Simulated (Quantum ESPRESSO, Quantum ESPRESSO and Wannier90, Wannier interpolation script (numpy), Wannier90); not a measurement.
## Spin Hall response of Ru

How well does Ru turn a charge current into a spin current?

Calculated with Quantum ESPRESSO and Wannier90; PBE, plane waves, spinors with spin–orbit coupling; Wannier interpolation.

Most raw output is cut from this account.

## Step 1: The starting structure

The structure is hexagonal, space group P6_3/mmc (No. 194). Conventional cell: a = 2.706 Å, b = 2.706 Å, c = 4.282 Å, α = 90.00°, β = 90.00°, γ = 120.00°. Nearest to Ru lie 12 Ru at 2.65 to 2.71 Å.

The cell is taken from the Crystallography Open Database. 

## Step 2: The state with spin–orbit coupling

Without spin–orbit coupling the spin Hall conductivity of a non-magnetic crystal vanishes, so the run uses two-component states. It also sets the energy scale for the windows of the Wannier step.

File scf.in:

```
&control
  calculation = 'scf', prefix = 'w', outdir = './tmp', pseudo_dir = './pseudo'
/
&system
  ibrav = 0, nat = 2, ntyp = 1
  ecutwfc = 71
  occupations = 'smearing', smearing = 'fd', degauss = 0.003675
  nbnd = 55
  noncolin = .true., lspinorb = .true.
/
&electrons
  conv_thr = 1e-09, mixing_beta = 0.4, mixing_mode = 'plain', electron_maxstep = 100
/
CELL_PARAMETERS angstrom
 2.70580000 0.00000000 0.00000000
 -1.35290000 2.34329154 0.00000000
 0.00000000 0.00000000 4.28190000
ATOMIC_SPECIES
 Ru 1.0 Ru.upf
ATOMIC_POSITIONS crystal
 Ru 0.33333333 0.66666667 0.25000000
 Ru 0.66666667 0.33333333 0.75000000
K_POINTS automatic
 9 9 5 0 0 0
```

On the command line:

```console
OMP_NUM_THREADS=1 mpirun -n 4 pw.x -nk 4 -in scf.in > scf.out
```

It took 19 s on 4 MPI ranks of Intel Xeon Platinum 8375C at 2.90GHz (Ice Lake), shared host; 76 s of CPU time.

This step gave:

```yaml
fermi_energy: 23.82 eV
```

The run, held to time reversal, converged; its Fermi energy lies at 23.82 eV on this program's zero.

## Step 3: States along a path

A path that lies mostly off the mesh serves as the test of the interpolation.

File bands.in:

```
&control
  calculation = 'bands', prefix = 'w', outdir = './tmp', pseudo_dir = './pseudo', verbosity = 'low'
/
&system
  ibrav = 0, nat = 2, ntyp = 1
  ecutwfc = 71
  occupations = 'smearing', smearing = 'fd', degauss = 0.003675
  nbnd = 55
  noncolin = .true., lspinorb = .true.
/
&electrons
  conv_thr = 1e-09, mixing_beta = 0.4, mixing_mode = 'plain', electron_maxstep = 100, diago_full_acc = .true.
/
CELL_PARAMETERS angstrom
 2.70580000 0.00000000 0.00000000
 -1.35290000 2.34329154 0.00000000
 0.00000000 0.00000000 4.28190000
ATOMIC_SPECIES
 Ru 1.0 Ru.upf
ATOMIC_POSITIONS crystal
 Ru 0.33333333 0.66666667 0.25000000
 Ru 0.66666667 0.33333333 0.75000000
K_POINTS crystal_b
6
 0.00000000 0.00000000 0.00000000 10
 0.50000000 0.00000000 0.00000000 10
 0.33333333 0.33333333 0.00000000 10
 0.00000000 0.00000000 0.00000000 10
 0.00000000 0.00000000 0.50000000 10
 0.50000000 0.00000000 0.50000000 10
```

On the command line:

```console
OMP_NUM_THREADS=1 mpirun -n 4 pw.x -nk 4 -in bands.in > bands.out
```

It took 21 s on 4 MPI ranks.

## Step 4: States on the Wannier mesh

This interface needs every point of a uniform mesh, without symmetry, and many empty states for the outer window.

File nscf.in:

```
&control
  calculation = 'nscf', prefix = 'w', outdir = './tmp', pseudo_dir = './pseudo', verbosity = 'low'
/
&system
  ibrav = 0, nat = 2, ntyp = 1
  ecutwfc = 71
  occupations = 'smearing', smearing = 'fd', degauss = 0.003675
  nbnd = 90
  noncolin = .true., lspinorb = .true.
  nosym = .true., noinv = .true.
/
&electrons
  conv_thr = 1e-09, mixing_beta = 0.4, mixing_mode = 'plain', electron_maxstep = 100, diago_full_acc = .true.
/
CELL_PARAMETERS angstrom
 2.70580000 0.00000000 0.00000000
 -1.35290000 2.34329154 0.00000000
 0.00000000 0.00000000 4.28190000
ATOMIC_SPECIES
 Ru 1.0 Ru.upf
ATOMIC_POSITIONS crystal
 Ru 0.33333333 0.66666667 0.25000000
 Ru 0.66666667 0.33333333 0.75000000
K_POINTS crystal
108
 0.0000000000 0.0000000000 0.0000000000 0.00925926
 0.0000000000 0.0000000000 0.3333333333 0.00925926
 0.0000000000 0.0000000000 0.6666666667 0.00925926
 ... (the rest of the uniform mesh)
```

On the command line:

```console
OMP_NUM_THREADS=1 mpirun -n 4 pw.x -nk 4 -in nscf.in > nscf.out
```

Run time: 83 s. Hardware: 4 MPI ranks; 5.5 min of CPU time.

## Step 5: Overlaps, projections and spin matrices

Overlaps between neighbouring points give spreads and the position operator; the spin matrices serve the spin current.

File pw2wan.in:

```
&inputpp
  outdir = './tmp', prefix = 'w', seedname = 'w'
  write_mmn = .true., write_amn = .true., write_spn = .true., spn_formatted = .true.
/
```

On the command line:

```console
OMP_NUM_THREADS=1 mpirun -n 4 pw2wannier90.x -in pw2wan.in > pw2wannier90.out
```

Wall time 26 s (4 MPI ranks).

## Step 6: Wannier90

The subspace is chosen for smoothness across the zone with the frozen states kept; with no localisation steps the functions are the projections of the trial orbitals on that subspace.

File w.win:

```
num_wann = 36
num_bands = 74
exclude_bands = 1-16
dis_win_max = 68.82
dis_froz_max = 26.82
dis_num_iter = 100
dis_conv_tol = 1e-7
dis_mix_ratio = 0.8
num_iter = 0
conv_tol = 1e-6
conv_window = 4
num_print_cycles = 50
guiding_centres = true
spinors = true
spn_formatted = true
write_u_matrices = true
begin projections
f=0.333333,0.666667,0.250000:s;p;d
f=0.666667,0.333333,0.750000:s;p;d
end projections
begin unit_cell_cart
ang
 2.70580000 0.00000000 0.00000000
 -1.35290000 2.34329154 0.00000000
 0.00000000 0.00000000 4.28190000
end unit_cell_cart
begin atoms_frac
Ru 0.33333333 0.66666667 0.25000000
Ru 0.66666667 0.33333333 0.75000000
end atoms_frac
mp_grid = 6 6 3
begin kpoints
 0.0000000000 0.0000000000 0.0000000000
 0.0000000000 0.0000000000 0.3333333333
 0.0000000000 0.0000000000 0.6666666667
 ... (the rest of the uniform mesh)
end kpoints
```

On the command line:

```console
OMP_NUM_THREADS=1 mpirun -n 4 wannier90.x w > wannier90.out
```

Wannier90's subspace iteration was stopped at its cap, which is common practice; the check of the interpolation is the first test of the model.

Read from the output:

| Item | Value |
| --- | --- |
| gauge-invariant spread | 28.64 Å² |
| diagonal spread | 0.03954 Å² |
| off-diagonal spread | 20.74 Å² |
| total spread | 49.42 Å² |

## Step 7: Check of the interpolation

Before any sum the model is held against the path.

File w.win:

```
(the same file with)
geninterp = true
```

On the command line:

```console
OMP_NUM_THREADS=1 postw90.x w > geninterp.out
```

Wannier model against the run's bands. The electronic bands at the labelled points (eV, zero at the Fermi level; # counts the bands kept):

| point | #13 | #14 | #15 | #16 | #17 | #18 | #19 | #20 |
| --- | --- | --- | --- | --- | --- | --- | --- | --- |
| Γ | -1.89 | -1.89 | -1.53 | -1.53 | -1.39 | -1.39 | 1.00 | 1.00 |
| halfway | -1.64 | -1.64 | -0.98 | -0.98 | -0.74 | -0.74 | -0.43 | -0.43 |
| M | -1.61 | -1.61 | 1.32 | 1.32 | 1.67 | 1.67 | 1.88 | 1.88 |
| halfway | -1.52 | -1.52 | 1.04 | 1.04 | 1.39 | 1.39 | 1.56 | 1.56 |
| K | -1.18 | -1.18 | 0.84 | 0.84 | 0.98 | 0.98 | 1.35 | 1.35 |
| halfway | -1.58 | -1.58 | -1.01 | -1.01 | -0.19 | -0.19 | 0.63 | 0.63 |
| Γ | -1.89 | -1.89 | -1.53 | -1.53 | -1.39 | -1.39 | 1.00 | 1.00 |
| halfway | -2.27 | -2.27 | -0.75 | -0.75 | -0.67 | -0.67 | -0.44 | -0.44 |
| A | -2.77 | -2.77 | -2.77 | -2.77 | 0.42 | 0.42 | 0.42 | 0.42 |
| halfway | -1.68 | -1.68 | -1.68 | -1.68 | 0.43 | 0.43 | 0.43 | 0.43 |
| L | 0.34 | 0.34 | 0.34 | 0.34 | 1.57 | 1.57 | 1.57 | 1.57 |

The same for DFT:

| point | #13 | #14 | #15 | #16 | #17 | #18 | #19 | #20 |
| --- | --- | --- | --- | --- | --- | --- | --- | --- |
| Γ | -1.89 | -1.89 | -1.53 | -1.53 | -1.39 | -1.39 | 1.00 | 1.00 |
| M | -1.61 | -1.61 | 1.32 | 1.32 | 1.67 | 1.67 | 1.88 | 1.88 |
| K | -1.18 | -1.18 | 0.84 | 0.84 | 0.98 | 0.98 | 1.35 | 1.35 |
| Γ | -1.89 | -1.89 | -1.53 | -1.53 | -1.39 | -1.39 | 1.00 | 1.00 |
| A | -2.73 | -2.73 | -2.73 | -2.73 | 0.41 | 0.41 | 0.41 | 0.41 |
| L | 0.35 | 0.35 | 0.35 | 0.35 | 1.57 | 1.57 | 1.57 | 1.57 |

This step gave:

| Quantity | Value |
| --- | --- |
| miss along the path near the Fermi energy, r.m.s. | 0.0327 eV |
| miss along the path near the Fermi energy, largest | 0.2739 eV |

## Step 8: Berry-phase sums

Now the model is summed over the zone. Several meshes show the convergence; the finer ones use the symmetry of the state to skip equivalent points.

A script takes Wannier90's subspace and gauge as they are, with no iterations of its own, and reads the exact spin matrices. Pairs of states closer than 0.02 eV are damped in the spin and orbital sums (the key broadening serves the optics alone). Meshes are rounded to multiples of the Wannier mesh, and the results are averaged over the point group, which imposes its zeros and equalities. 

File berry.in:

```
seed = w
model = wannier90
reduce_mesh = true
fermi_energy = 23.81730
temperature = 300
threads = 4
electrons = 16
meshes = 36 36 18  72 72 36  108 108 54
outer_window = 15.53 68.82
frozen_window = 15.53 26.82
broadening = 0.05
```

On the command line:

```console
python berry.py berry.in
```

Counting electrons on the dense mesh moves the Fermi energy by -91 meV from the typed one; the mesh and smearing of the self-consistent run and the miss of the model all enter. All sums of the script use the moved value.

The model follows the run's bands within 1.5 eV of the Fermi energy to 33 meV r.m.s. and 274 meV at worst, inside the 50 and 400 meV that were set as limits.

On the meshes from coarse to fine the spin Hall component z:xy at 300 K reads 61, 64 and 59 (hbar/e) S/cm. The last step changes it by about 9 %.

T = 300 K, mesh [108, 108, 54]. The spin Hall conductivity by shift of the Fermi energy, zero at the neutral filling; values in (hbar/e) S/cm:

| shift of the Fermi energy (eV) | z:xy | x:yz | y:zx |
| --- | --- | --- | --- |
| -1.50 | -209 | -192 | -242 |
| -1.40 | -228 | -202 | -291 |
| -1.35 | -291 | -227 | -299 |
| -1.25 | -343 | -135 | -181 |
| -1.20 | -329 | -4.4 | -86.2 |
| -1.10 | -226 | 155 | -5.1 |
| -1.00 | -258 | 139 | -34.6 |
| -0.95 | -303 | 144 | 15.5 |
| -0.85 | -318 | 146 | 118 |
| -0.75 | -248 | 219 | 243 |
| -0.70 | -215 | 249 | 293 |
| -0.60 | -175 | 309 | 387 |
| -0.55 | -165 | 297 | 399 |
| -0.45 | -176 | 121 | 255 |
| -0.35 | -150 | -1.6 | 122 |
| -0.30 | -126 | -10.8 | 110 |
| -0.20 | -76.6 | 13.7 | 112 |
| -0.10 | -11.7 | 57.8 | 124 |
| -0.05 | 22.3 | 87.4 | 132 |
| 0.00 | 59 | 125 | 141 |
| 0.05 | 92 | 161 | 151 |
| 0.10 | 123 | 188 | 159 |
| 0.20 | 172 | 212 | 173 |
| 0.30 | 216 | 222 | 187 |
| 0.35 | 238 | 224 | 194 |
| 0.45 | 258 | 218 | 211 |
| 0.55 | 301 | 347 | 309 |
| 0.60 | 340 | 440 | 399 |
| 0.70 | 360 | 588 | 565 |
| 0.75 | 350 | 587 | 573 |
| 0.85 | 287 | 511 | 546 |
| 0.95 | 132 | 538 | 578 |
| 1.00 | 91.7 | 598 | 624 |
| 1.10 | 175 | 648 | 670 |
| 1.20 | 651 | 669 | 709 |
| 1.25 | 791 | 701 | 750 |
| 1.35 | 742 | 822 | 899 |
| 1.40 | 807 | 895 | 1006 |
| 1.50 | 1000 | 1053 | 1242 |

Lorentzian half width 0.05 eV; sound only where both levels lie in the frozen window. The interband conductivity by photon energy:

| photon energy (eV) | Re xx = Re yy (S/cm) | Re zz (S/cm) |
| --- | --- | --- |
| 0.000 | 856 | 4320 |
| 0.200 | 1880 | 2451 |
| 0.400 | 1734 | 2715 |
| 0.600 | 1707 | 4003 |
| 0.800 | 2011 | 10301 |
| 1.000 | 2846 | 11310 |
| 1.200 | 4298 | 7559 |
| 1.400 | 6847 | 7780 |
| 1.600 | 9934 | 9688 |
| 1.800 | 15369 | 12415 |
| 2.000 | 18169 | 13986 |
| 2.200 | 21236 | 14394 |
| 2.400 | 17968 | 12081 |
| 2.600 | 15704 | 9899 |
| 2.800 | 14514 | 9499 |
| 3.000 | 15913 | 10917 |
| 3.200 | 15449 | 10763 |
| 3.400 | 11387 | 10529 |
| 3.600 | 9467 | 11023 |
| 3.800 | 8194 | 13052 |
| 4.000 | 7159 | 13045 |
| 4.200 | 6237 | 9017 |
| 4.400 | 6332 | 7415 |
| 4.600 | 6928 | 6454 |
| 4.800 | 6370 | 5449 |
| 5.000 | 5040 | 5019 |
| 5.200 | 4521 | 4697 |
| 5.400 | 4429 | 4230 |
| 5.600 | 4075 | 3688 |
| 5.800 | 3810 | 3473 |
| 6.000 | 3659 | 3413 |

## Step 9: Spin Hall conductivity by postw90

postw90 gives one component by its own formula, as a check of size and sign.

File w.win:

```
(the same file with)
berry = true
berry_task = shc
shc_method = qiao
berry_kmesh = 24 24 12
shc_alpha = 1
shc_beta = 2
shc_gamma = 3
kubo_adpt_smr = false
kubo_smr_fixed_en_width = 0.1
fermi_energy_min = 22.8173
fermi_energy_max = 24.8173
fermi_energy_step = 0.1
```

On the command line:

```console
OMP_NUM_THREADS=1 mpirun -n 4 postw90.x w > shc.out
```

T = 0 K, mesh [24, 24, 12]. Spin Hall conductivity, z:xy against shift of the Fermi energy, zero at the Fermi energy typed for the model:

| shift of the Fermi energy (eV) | spin Hall conductivity, z:xy ((hbar/e) S/cm) |
| --- | --- |
| -1.000 | -197 |
| -0.900 | -166 |
| -0.800 | -521 |
| -0.700 | -353 |
| -0.600 | -120 |
| -0.500 | -168 |
| -0.400 | -73.5 |
| -0.300 | -21.9 |
| -0.200 | -76.2 |
| -0.100 | 65.6 |
| 0.000 | 126 |
| 0.100 | 77.7 |
| 0.200 | 164 |
| 0.300 | 197 |
| 0.400 | 146 |
| 0.500 | 760 |
| 0.600 | 376 |
| 0.700 | 232 |
| 0.800 | 229 |
| 0.900 | -56.4 |
| 1.000 | 414 |

The scan is centred on the Fermi energy typed for the model. At zero temperature and on this coarse mesh it is a rough check: at zero shift it gives 126, and the dense sum at 300 K gave 59 for this component, at a Fermi energy moved by -91 meV. The two also damp close pairs of states differently (0.1 and 0.02 eV), which matters where spin–orbit splittings are that small.

## Step 10: A check by hand

The volume an atom is 13.57 Å³, and its cube root, d = 2.39 Å, serves as a length scale. One conductance quantum over that length gives (e²/h)/d = 3.874×10⁻⁵ S / 2.39×10⁻⁸ cm = 1621 S/cm. The computed 59 (ħ/e) × S/cm is 0.04 of that. For a sample with a resistivity of 50 μΩ cm (σ = 2×10⁴ S/cm, a value assumed for the example) the spin Hall angle, θ = (2e/ħ) σ_s/σ, would be 2 × 59/20000 = 0.59 %; authors who leave out the factor 2 quote half of that.

## Step 11: What came out

```json
{
 "spin Hall conductivity z:xy (spin:current,field) at 300 K": "59 (hbar/e) S/cm",
 "Wannier functions": "36, miss along the path 33 meV r.m.s. near the Fermi energy"
}
```

What this shows: The spin Hall conductivity z:xy is 59 (hbar/e) S/cm, a small value. Within ±1.0 eV this spin Hall component is largest in size, about 360, with the Fermi energy shifted by 0.70 eV, and it changes sign in that range; away from zero shift the mesh wasn't checked. The largest component of the tensor is another one, x:zy with -141 on the last mesh and -136 on the one before. Only the intrinsic part is computed; wherever there are carriers, scattering adds side-jump and skew parts of either sign.

[Logs and program files are shortened in this print: banners, set-up blocks, solver, clock and traceback lines can be left out without a mark of their own.]

[Logs are printed without paths, hosts, clocks, repeated set-up lines and the standing remarks that a program may print on its own settings, such as how far it seeks lower states.]

[Hosts, paths, dates, database ids (printed as entryN), source tags and the programs' standing remarks are cut or masked in the printed files.]

[Where a cell is said to come from a database of computed structures, the database is the Materials Project.]

[Lattice constants of own cells that a recipe calls measured were typed without a cited source.]

[This study's Quantum ESPRESSO runs used version 7.5.]
